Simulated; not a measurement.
# Phonon-limited resistivity and relaxation time of AlRu at 273 K from the Drude plasma energy and the transport coupling constant

AlRu, the ordered compound with the CsCl structure, is of interest as an electrode material for high temperatures. Its phonon resistivity is the part that no purification or annealing removes. I have a full Boltzmann calculation of it and want to know whether two Fermi-surface numbers, with a small correction for the phonon energies, give the same answer, and how long an electron keeps its drift velocity.

## From the Boltzmann equation to one relaxation time

In a cubic crystal the conductivity is a single number, and I write it in the Drude form:

σ = ε₀ω_p²τ

ω_p² = (e²/ε₀V) Σ v_x² δ(ε − E_F)

The sum runs over all electron states, both spins included, in the volume V, and v_x is the velocity along the current. The product ε₀ω_p² replaces ne²/m, which has no clear meaning when d bands cross the Fermi level.

For τ I need the collision term of the linearised Boltzmann equation. My first approximation is that the field shifts the whole Fermi surface rigidly. This is the lowest-order variational (Ziman) solution, and it gives

1/τ = (4πk_BT/ħ) ∫ (dω/ω) α²F_tr(ω) [(x/2)/sinh(x/2)]², x = ħω/k_BT

The function α²F_tr weights each scattering event by the loss of velocity along the current. Its integral defines the coupling constant:

λ_tr = 2 ∫ (dω/ω) α²F_tr(ω)

The second approximation concerns the bracket. Near room temperature k_BT is comparable with the energies of the acoustic phonons, which carry most of the coupling here, so I expand the bracket as 1 − x²/12 and stop there. The optical phonons lie above k_BT but couple weakly. Then

ħ/τ = 2πλ_tr k_BT [1 − (ħω₂,tr)²/12(k_BT)²]

where ω₂,tr is the root-mean-square frequency with weight α²F_tr/ω. The electron-phonon mass enhancement would reduce 1/τ and ω_p² by the same factor. It cancels in ρ = 1/(ε₀ω_p²τ), so I use the bare band values for both.

The inputs are computed with PBE. The starting structure was taken from the Crystallography Open Database.

| quantity | symbol | value | unit | origin |
| --- | --- | --- | --- | --- |
| transport coupling constant | λ_tr | 0.3890 | – | computed [1] |
| Drude plasma energy | ħω_p | 7.569 | eV | computed [1] |
| root-mean-square phonon energy of the transport Eliashberg function (weight α²F_tr/ω) | ħω(2,tr) | 21.3 | meV | computed [1] |
| mass-enhancement coupling constant | λ | 0.3633 | – | computed [1] |
| temperature | T | 273 | K | chosen condition |
| meshes of the full calculation: k mesh of the density; phonon wavevectors solved; fine mesh of the Fermi-surface sums (the scattering mesh) | meshes | 16×16×16; 4×4×4; 24×24×24 | – | computed [1] |
| mean resistivity at 300 K on a scattering mesh of half the divisions, relative to the full mesh (a gauge of the mesh error) | δ_mesh | 7.0 | % | computed [1] |
| volume per atom of the cell used | V_calc | 13.55 | Å³ | computed [1] |
| volume per atom of the measured cell | V_exp | 13.39 | Å³ | cell of a diffraction study, from a crystallographic database (temperature not stated) |

[1] Computed: unnamed code, DFT PBE, scalar-relativistic, plane waves, PAW; PAW set soft_1.

Constants: k_B = 8.6173×10⁻⁵ eV/K; ħ = 6.5821×10⁻¹⁶ eV s; ε_0 = 8.8542×10⁻¹² F/m; h = 4.1357×10⁻¹⁵ eV s.

The constants λ_tr and λ are close, as expected when scattering is nearly isotropic and through large angles. A rigid shift is then a reasonable first trial.

## The numbers at 273 K

Thermal energy:

k_BT = 8.6173×10⁻⁵ eV/K × 273 K × 10³ meV/eV = 23.53 meV

Scattering rate in the classical limit:

ħ/τ₀ = 2π × 0.3890 × 23.53 meV = 57.51 meV

Quantum correction:

f = 1 − (21.3/23.53)²/12 = 0.9317

The phonon energy is hardly below k_BT, yet the correction is only about 7 %, because of the 12 in the denominator.

Relaxation time:

τ = 6.5821×10⁻¹⁶ eV s / (57.51×10⁻³ eV × 0.9317) = 12.28×10⁻¹⁵ s = 12.28 fs

Plasma frequency:

ω_p = 7.569 eV / (6.5821×10⁻¹⁶ eV s) = 1.150×10¹⁶ rad/s

Resistivity, with 1 Ω m = 10⁸ µΩ cm:

ε₀ω_p²τ = 8.8542×10⁻¹² F/m × (1.150×10¹⁶ s⁻¹)² × 12.28×10⁻¹⁵ s = 1.438×10⁷ S/m

ρ = 10⁸/(1.438×10⁷) µΩ cm = 6.954 µΩ cm

The units close, since a farad per second is a siemens.

For the classical slope I drop f and differentiate, with 1 Ω m = 10¹¹ nΩ cm:

dρ/dT = 2πλ_tr k_B/(ħε₀ω_p²) = 2.106×10⁻⁴/(7.707×10⁵) Ω m/K = 27.33 nΩ cm/K

With the correction kept, ρ varies as T minus a constant over T. At 273 K the curve therefore lies about 7 % below the classical line and is about 7 % steeper.

| step | symbol | value | unit |
| --- | --- | --- | --- |
| thermal energy | k_BT | 23.53 | meV |
| scattering rate in the classical limit | ħ/τ_0 | 57.51 | meV |
| first quantum correction | f | 0.9317 | – |
| relaxation time | τ | 12.28 | fs |
| plasma frequency | ω_p | 1.150×10¹⁶ | rad/s |
| resistivity | ρ | 6.954 | µΩ cm |
| slope of the resistivity in the classical limit | dρ/dT | 27.33 | nΩ cm/K |

## Against the full solution

| quantity | this estimate | held against | unit | estimate less reference |
| --- | --- | --- | --- | --- |
| resistivity at 273 K | 6.954 | 6.582 (a) | µΩ cm | +0.37 (+5.7 %) |
| resistivity at 273 K, against the run's own lowest-order value | 6.954 | 7.00 (a) | µΩ cm | −0.046 (−0.7 %) |

(a) Full calculation, as in [1].

The second comparison is a check of my evaluation, since it uses the same variational formula with the whole spectrum. My value is 0.7 % low, and the sign follows from the expansion: the next term in the bracket is +x⁴/240. For a single phonon energy it would add about 0.3 %. A spread of energies makes it larger, and the full calculation shows such a spread: the optical branches lie above the acoustic ones, with a gap between them. This explains only part of the difference. In the full calculation the variational value still lies between half a percent and one percent above the hand formula at 400 K and higher, where this term has almost vanished. A small remainder must therefore have another origin than the expansion.

The excess of 5.7 % over the iterative solution therefore comes from the rigid shift. Within the same run, the variational value exceeds the iterative one by 0.42 µΩ cm. The sign is that of the variational bound, which holds if the density of states is flat over a few k_BT. The full solution lets electrons on weakly scattered parts of the Fermi surface carry more of the current.

The full calculation shows that such parts exist: the coupling of single states varies by about a factor of two over the Fermi surface.

The size of the gap is less certain than its sign. The run's own strict test marks λ_tr and the resistivity as unconverged in the scattering mesh, and halving the mesh divisions raises the resistivity at 300 K by 7.0 %. That is as large as the gap itself. Both solutions share the mesh, so part of this error may cancel between them.

## How far I trust it

One relaxation time of about 12 fs describes this calculation to about 6 %. That says nothing about the error of PBE, because both sides use the same bands, phonons and matrix elements. Any error in λ_tr passes to ρ in proportion. A real sample adds scattering from vacancies and from atoms on the wrong sublattice.

The hand formula fails well below room temperature, where the expansion in x breaks down. It also fails in metals whose scattering varies strongly over the Fermi surface, and wherever ħ/τ approaches the spacing of the bands.

## Next calculation

I would first refine the scattering mesh. The resistivity has fallen at each refinement so far, so I expect a finer mesh to lower it somewhat further. Whether the gap between the variational and iterative values changes as well is what I would look for. Then I would repeat the run at the measured volume, which is about 1 % smaller. Stiffer phonons should lower λ_tr, and with it the resistivity, slightly.

Wall times in the study that this comes from, which may hold more runs than are used here (PBE, AlRu, 2 atoms, cutoff 420 eV), all on 1 × NVIDIA GB200 (shared by up to 2 runs) with 16 threads of Arm Neoverse V2, shared host:

| run | k-mesh | q-mesh | dense mesh | wall time |
| --- | --- | --- | --- | --- |
| cell relaxation | 10×10×10 | – | – | 2.1 s |
| DFPT phonons and electron-phonon coupling | 16×16×16 | 4×4×4 | 24×24×24 | 50 s |
